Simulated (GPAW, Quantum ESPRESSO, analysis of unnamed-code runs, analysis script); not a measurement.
# LiCl (Fm-3m):V_Cl, transition levels from a 54-atom cell (GPAW)

Aim: transition levels and formation energies of V_Cl in LiCl (Fm-3m), from a cell of 54 host atoms with 1 Cl taken out.

Method: GPAW plane-wave PAW DFT, PBEsol, in GPAW 26.7.0.

### 1. Set-up

The cell holds 53 atoms: 27 Li and 26 Cl. Cell: a = 10.740 Å, b = 10.740 Å, c = 10.740 Å, α = 60.0°, β = 60.0°, γ = 60.0°. It derives from LiCl (space group Fm-3m). Nearest the centre at fractional (0.500, 0.500, 0.500): Li28 at 2.53 Å, Li32 at 2.53 Å, Li44 at 2.53 Å, Li34 at 2.53 Å, Li50 at 2.53 Å, Li46 at 2.53 Å, Cl10 at 3.58 Å, Cl12 at 3.58 Å.

Coordinates:

```xyz
53
Lattice="0.0000 7.5947 7.5947 7.5947 0.0000 7.5947 7.5947 7.5947 0.0000" Properties=species:S:1:pos:R:3 pbc="T T T"
Li    0.0000    0.0000    0.0000
Cl    2.5316    2.5316    2.5316
Li    2.5316    2.5316    0.0000
Cl    5.0631    5.0631    2.5316
Li    5.0631    5.0631    0.0000
Cl    7.5947    7.5947    2.5316
Li    2.5316    0.0000    2.5316
Cl    5.0631    2.5316    5.0631
Li    5.0631    2.5316    2.5316
Cl    7.5947    5.0631    5.0631
Li    7.5947    5.0631    2.5316
Cl   10.1262    7.5947    5.0631
Li    5.0631    0.0000    5.0631
Cl    7.5947    2.5316    7.5947
Li    7.5947    2.5316    5.0631
Cl   10.1262    5.0631    7.5947
Li   10.1262    5.0631    5.0631
Cl   12.6578    7.5947    7.5947
Li    0.0000    2.5316    2.5316
Cl    2.5316    5.0631    5.0631
Li    2.5316    5.0631    2.5316
Cl    5.0631    7.5947    5.0631
Li    5.0631    7.5947    2.5316
Cl    7.5947   10.1262    5.0631
Li    2.5316    2.5316    5.0631
Cl    5.0631    5.0631    7.5947
Li    5.0631    5.0631    5.0631
Li    7.5947    7.5947    5.0631
Cl   10.1262   10.1262    7.5947
Li    5.0631    2.5316    7.5947
Cl    7.5947    5.0631   10.1262
Li    7.5947    5.0631    7.5947
Cl   10.1262    7.5947   10.1262
Li   10.1262    7.5947    7.5947
Cl   12.6578   10.1262   10.1262
Li    0.0000    5.0631    5.0631
Cl    2.5316    7.5947    7.5947
Li    2.5316    7.5947    5.0631
Cl    5.0631   10.1262    7.5947
Li    5.0631   10.1262    5.0631
Cl    7.5947   12.6578    7.5947
Li    2.5316    5.0631    7.5947
Cl    5.0631    7.5947   10.1262
Li    5.0631    7.5947    7.5947
Cl    7.5947   10.1262   10.1262
Li    7.5947   10.1262    7.5947
Cl   10.1262   12.6578   10.1262
Li    5.0631    5.0631   10.1262
Cl    7.5947    7.5947   12.6578
Li    7.5947    7.5947   10.1262
Cl   10.1262   10.1262   12.6578
Li   10.1262   10.1262   10.1262
Cl   12.6578   12.6578   12.6578
```

Screening for the image-charge correction: ε∞ = 3.07, ε0 = 11.74, from a response run on this crystal (DFPT, PBEsol, ph.x of Quantum ESPRESSO) at that run's own cell.

The cell's shortest repeat is 10.7 Å.

### 2. GPAW: the charge states

Each charge needs its own total energy at its own relaxed structure. GPAW starts from the structures that Quantum ESPRESSO relaxed in the same cell. A uniform background keeps charged cells neutral.

Method: GPAW plane-wave PAW DFT, PBEsol. One state in full; the table below says how the others differ.

run.py reads:

```python
import numpy as np
from ase.io import read, write
from ase.parallel import parprint, world
from gpaw import GPAW, PW
from gpaw import setup_paths
from ase.optimize import BFGS

setup_paths.insert(0, '.')
atoms = read('POSCAR')
calc = GPAW(mode=PW(550),
            xc='PBEsol',
            kpts=[[0.25, 0.25, 0.25]],
            charge=-1,
            occupations={'name': 'fermi-dirac', 'width': 0.001},
            nbands=113,
            convergence={'density': 1e-05, 'forces': 0.001},
            maxiter=150,
            symmetry='off',
            txt='gpaw.txt')
atoms.calc = calc
opt = BFGS(atoms, trajectory='relax.traj', logfile='-')
done = opt.run(fmax=0.02, steps=80)
parprint('Converged:', done)
energy = atoms.get_potential_energy()
forces = atoms.get_forces()
parprint(f'Energy: {energy:.6f} eV, largest force {np.linalg.norm(forces, axis=1).max():.4f} eV/A')
calc.write('gs.gpw')
write('final.xyz', atoms)
for s in range(calc.get_number_of_spins()):
    parprint('Levels (eV), spin', s, calc.get_eigenvalues(kpt=0, spin=s)[-16:].round(3))
field = calc.get_electrostatic_potential()
if world.rank == 0:
    np.save('potential.npy', field)
field = calc.get_pseudo_density()
if world.rank == 0:
    np.save('density.npy', field)
```

POSCAR reads:

```
Li Cl Li Cl Li Cl Li Cl Li Cl Li Cl Li Cl Li Cl Li Cl Li Cl Li Cl Li Cl Li Cl Li Cl Li Cl Li Cl Li Cl Li Cl Li Cl Li Cl Li Cl Li Cl Li Cl Li Cl Li Cl Li Cl
 1.0000000000000000
    -0.0000000000000000    7.5946750279111148    7.5946750279111148
     7.5946750279111148   -0.0000000000000000    7.5946750279111148
     7.5946750279111148    7.5946750279111148   -0.0000000000000000
 Li  Cl  Li  Cl  Li  Cl  Li  Cl  Li  Cl  Li  Cl  Li  Cl  Li  Cl  Li  Cl  Li  Cl  Li  Cl  Li  Cl  Li  Cl  Li  Cl  Li  Cl  Li  Cl  Li  Cl  Li  Cl  Li  Cl  Li  Cl  Li  Cl  Li  Cl  Li  Cl  Li  Cl  Li  Cl  Li  Cl 
   1   1   1   1   1   1   1   1   1   1   1   1   1   1   1   1   1   1   1   1   1   1   1   1   1   1   2   1   1   1   1   1   1   1   1   1   1   1   1   1   1   1   1   1   1   1   1   1   1   1   1   1
Direct
  0.0004587215978145 -0.0000649376160519  0.0002066499022313
  0.1672886820816480  0.1670462450091594  0.1667442815615528
[... 9 atom lines left out ...]
  0.1657791115666356  0.4999771832425594  0.8342137054583647
[... 3 atom lines left out ...]
  0.1659108905375711  0.8339489925780140  0.5000859657848263
[... 7 atom lines left out ...]
  0.5002744879728005  0.1655136638827601  0.8341913433751809
[... 1 atom line left out ...]
  0.4997627616719788  0.4997654233404640  0.1657369919396706
[... 1 atom line left out ...]
  0.3544923030390393  0.3536618068718760  0.6458926006833219
[... 2 atom lines left out ...]
  0.5001240547764191  0.8343953999127830  0.1654895400626868
  0.3547972856826193  0.6444184217443335  0.3554567393197970
[... 1 atom line left out ...]
  0.3566778062876365  0.6441778607062663  0.6435975214006759
[... 4 atom lines left out ...]
  0.8344757620303239  0.1654483480399908  0.5001821458690369
[... 4 atom lines left out ...]
  0.6444710222712696  0.3554249535628921  0.3559923854937572
[... 1 atom line left out ...]
  0.6455666482111558  0.3549408120107324  0.6450428107345987
[... 3 atom lines left out ...]
  0.6458433632612638  0.6458358885837353  0.3536408508912964
[... 2 atom lines left out ...]
  0.8332427518827559  0.8328909891405145  0.8329780975103376
```

On the command line:

```
gpaw-setup -f PBEsol Cl Li
OMP_NUM_THREADS=1 mpirun -n 4 gpaw python run.py > stdout
```

The log of the run:

```text
[shortened: banners, details of potentials and solvers, and blank lines are left out]
Input parameters:
  mode=PW(ecut=550.0),
  charge=-1,
  convergence={'density': 1e-05, 'forces': 0.001},
  kpts=KPoints(kpts=array([[0.25, 0.25, 0.25]])),
  maxiter=150,
  nbands=113,
  occupations=Occupations(name='fermi-dirac', width=0.001),
  symmetry=Symmetry(point_group=False, time_reversal=False),
  xc=XC(name='PBEsol')
Atoms  # Å, Bohr magnetons
|    | symbol |         x |         y |         z |    initial magnetic moments |
|  0 |     Li |  0.001076 |  0.005053 |  0.002991 | ( 0.0000,  0.0000,  0.0000) |
[...]
Unit cell  # Å
| periodic |         x |         y |         z |   lengths |    angles |
|      yes | -0.000000 |  7.594675 |  7.594675 | 10.740492 | 60.000000 |
|      yes |  7.594675 | -0.000000 |  7.594675 | 10.740492 | 60.000000 |
|      yes |  7.594675 |  7.594675 | -0.000000 | 10.740492 | 60.000000 |
Number of symmetries: 1
|   | kind |            matrix            |
| 0 |  E   |  1, 0, 0,  0, 1, 0,  0, 0, 1 |
BZ-sampling:
  Number of BZ points: 1
  Number of IBZ points: 1
K-points  # in reciprocal-cell coordinates
|   |                                coordinates |     weight |
| 0 | (  0.25000000,   0.25000000,   0.25000000) | 1.00000000 |
Plane wave coefficients: 25681
Cutoff: 550.0 eV
Spin-components: 1 (collinear spins)
Bands:           113
Projectors:      265
Spin-degeneracy: 2
Datatype:        complex128
Density:
  Valence electrons: 209.0
  Components: 1
  Grid points: [60 60 60]
  Charge: -1.0  # |e|
Potential:
  Grid points: [60 60 60]
species:
  Li:
    valence: 1
[...]
|    p |        |      18.651 |    0.794 |
    |    d |        |       0.000 |    0.794 |
    Using partial waves for Cl as LCAO basis
Reference energy: -331366.677498  # eV
eigensolver:
  Converge bands: occupied
  niter=2
density mixing:
  MSR1-Mixer
  Pratt-step length: 0.05
  Old densities: 10
  SVD Regularization: 0.005
  Good broyden scale: 1.0
  Trust region scale: 1.0
  Backstep threshold: 4.0
  History deletion threshold: 6.0
  Fourier metric: weight=20.0, sigma=0.015
occupation numbers:
  Fermi-Dirac:
    width: 0.0010  # eV
poisson solver:
  ecut: 4400.0  # eV
  uniform background charge: -1.0  # electrons
xc functional:
Initialization done in: 2.735 s
convergence criteria:
maximum number of iterations: 150
SCF iterations
|iter     | |      energy | eigst |  dens |force |
|iter:   1| | -193.169053 | -0.71 |       |      |
|iter:   2| | -193.142436 | -2.10 | -1.34 |      |
|iter:   3| | -192.911627 | -2.20 | -1.36 |      |
|iter:   4| | -192.900710 | -2.59 | -1.80 |      |
[...]
|iter:   9| | -192.905421c| -7.95c| -4.35 |      |
|iter:  10| | -192.905421c| -8.20c| -4.79 |      |
|iter:  11| | -192.905421c| -8.81c| -5.62c|      |
|iter:  12| | -192.905421c| -9.46c| -6.04c|-3.85c|
Converged in 12 steps
[...]
Energy contributions relative to reference atoms: (reference = -331366.677498)
Energy contributions:
  Kinetic:         233.868514
  Coulomb:        -226.314558
  Zero:              0.738951
  External:          0.000000
  Xc:             -201.198328
  Entropy:          -0.000000
[...]
Free energy:    -192.905421
  Extrapolated:   -192.905421
[...]
Fermi level: 5.647
[...]
| band index |      eig [eV] | occ [0-2] |
|          0 |       -12.700 |     2.000 |
[...]
Gap: 2.386 eV
[...]
Forces  # eV/Ang
|        x |        y |        z |
| -0.00226 | -0.00429 | -0.00186 |  # Li   0
[key lines of the parts left out:]
dipole moment: (-7.673829, -42.462842, -16.267771)  # |e|*Ang
```

The job ended after 37 s (4 MPI ranks of Arm Neoverse V2, shared host; peak memory 1.6 GiB; 2.5 min of CPU time).

The runs, on 4 MPI ranks of Arm Neoverse V2, shared host:

```csv
charge,moment held (μB),k-points,occupations,outcome,force calls,largest force component (eV/Å),time
−1,no spin,"one point at (¼, ¼, ¼)",0.001 eV wide,converged,1,0.010,37 s
+1,no spin,"one point at (¼, ¼, ¼)",0.001 eV wide,converged,4,0.015,89 s
0,1,"one point at (¼, ¼, ¼)",0.001 eV wide,converged,1,0.014,75 s
```

### 3. Corrections and levels

A charged cell interacts with its periodic copies and the background. The energy of a point charge, screened by the host's static dielectric constant, removes the leading part. The potential at far atoms (Gaussian weight of 0.7 Å), less the host's and less the model's, gives a shift, which enters times the charge.

The host is the defect-free supercell at the same k-points; band edges come from the unit cell, dense mesh. Chemical potentials: Cl (Cl2 molecule) and Li (bcc), in the same program.

GPAW, by state, in eV:

```csv
charge,moment (μB),"energy over the host, electrons at the valence top",point-charge term,shift at far sites,its spread,correction
−1,0,10.690,0.185,-0.210,0.038,0.395
+1,0,2.000,0.185,-0.193,0.038,-0.008
0,1,6.293,0.000,-0.203,0.004,0.000
```

Potentials at atomic sites for charge −1, some of the atoms:

```csv
atom,"distance from the model charge, at the starting site (Å)",potential less the host's (eV),point-charge model (eV)
Li34,2.186,0.424,0.205
Li46,2.207,0.413,0.200
Cl16,3.588,-0.219,0.011
Cl31,3.592,-0.223,0.010
Cl43,3.593,-0.218,0.010
Cl22,3.595,-0.216,0.010
Li25,4.354,-0.325,-0.032
Li21,4.359,-0.325,-0.032
Li52,4.362,-0.328,-0.033
Cl6,5.064,-0.110,-0.062
Cl49,5.068,-0.108,-0.062
Li3,5.661,-0.255,-0.059
Li23,5.662,-0.269,-0.059
Li19,5.663,-0.258,-0.059
Li38,5.665,-0.269,-0.059
Cl2,6.198,-0.301,-0.062
Cl4,6.200,-0.305,-0.062
Cl35,6.201,-0.302,-0.062
```

Levels between the charges obtained, the lowest state of each, in eV from the valence top:

```csv
level,corrected,uncorrected
(+1/0),4.301,4.293
(0/−1),4.792,4.397
```

Limit set by the element alone; other compounds of these elements are not counted. Chemical potentials from the elements' reference states: Cl 0.00 eV, Li -3.79 eV. Formation energies (Cl-rich), with the Fermi level at the valence top and at the conduction bottom (gap 6.35 eV):

```csv
charge,at valence top (eV),at conduction bottom (eV),correction included (eV)
+1,0.13,6.48,-0.01
0,4.43,4.43,0.00
−1,9.22,2.87,0.40
```

Fermi level (eV), lowest formation energy (eV) and a bar:
```
     0.00       0.13 
     0.58       0.71 ####
     1.15       1.28 ########
     1.73       1.86 ############
     2.31       2.44 ################
     2.88       3.01 ####################
     3.47       3.60 ########################
     4.04       4.17 ############################
     4.62       4.43 ##############################
     5.20       4.03 ###########################
     5.77       3.45 #######################
     6.35       2.87 ###################
```

Limit set by the element alone; other compounds of these elements are not counted. Chemical potentials from the elements' reference states: Li 0.00 eV, Cl -3.79 eV. Formation energy by charge state (Li-rich; gap 6.35 eV):

```csv
charge,at valence top (eV),at conduction bottom (eV),correction included (eV)
+1,-3.66,2.69,-0.01
0,0.64,0.64,0.00
−1,5.43,-0.92,0.40
```

Fermi level (eV), lowest formation energy (eV) and a bar from the least value:
```
     0.00      -3.66 
     0.58      -3.08 ####
     1.15      -2.51 ########
     1.73      -1.93 ############
     2.31      -1.35 ################
     2.88      -0.77 ####################
     3.47      -0.19 ########################
     4.04       0.38 ############################
     4.62       0.64 ##############################
     5.20       0.24 ###########################
     5.77      -0.34 #######################
     6.35      -0.92 ###################
```

### 4. What came out

```
gap of the host                                                                                             : 6.35 eV
level (plus 1/0)                                                                                            : 4.30 eV above the valence top
level (0/minus 1)                                                                                           : 4.79 eV above the valence top
formation energy at charge plus 1, Fermi level at the valence top, the exchanged atoms from their elements  : 0.13 eV
formation energy at charge 0, Fermi level at the valence top, the exchanged atoms from their elements       : 4.43 eV
formation energy at charge minus 1, Fermi level at the valence top, the exchanged atoms from their elements : 9.22 eV
```

What this shows: With GPAW, V_Cl has (+1/0) at 4.30 and (0/−1) at 4.79 eV above the valence top, in a gap of 6.35 eV (charges −1 to +1 were run). The largest correction, 0.395 eV at charge −1, is 0.185 eV from the point charge and 0.210 eV from the shift. At this k-point the host supercell misses the unit cell's energy on a dense mesh by 0.016 eV an atom, so the levels may move on a mesh. Under Li-rich conditions the lowest formation energy of the charges run is negative for Fermi levels from 0.00 to 3.66 eV and from 5.43 to 6.35 eV. The elemental reference is the Cl2 molecule, taken at 0 K, with no correction of the binding and no zero-point energy. Keep in mind: one k-point off the zone centre stands for the whole zone; PBEsol makes the gap too small and tends to spread out bound carriers.

[Logs are printed without paths, hosts, clocks, repeated set-up lines and the standing remarks that a program may print on its own settings, such as how far it seeks lower states.]

[Hosts, paths, dates, database ids (printed as entryN), source tags and the programs' standing remarks are cut or masked in the printed files.]

[Where a table of states has a column of steps, it counts the stored structures, which are thinned; the runs took as many ionic steps or more.]

[For some hosts the program warned that the k-mesh of the response run may be too coarse for force constants and the static dielectric constant; such warnings are not shown here.]

[This study's Quantum ESPRESSO runs used version 7.5.]
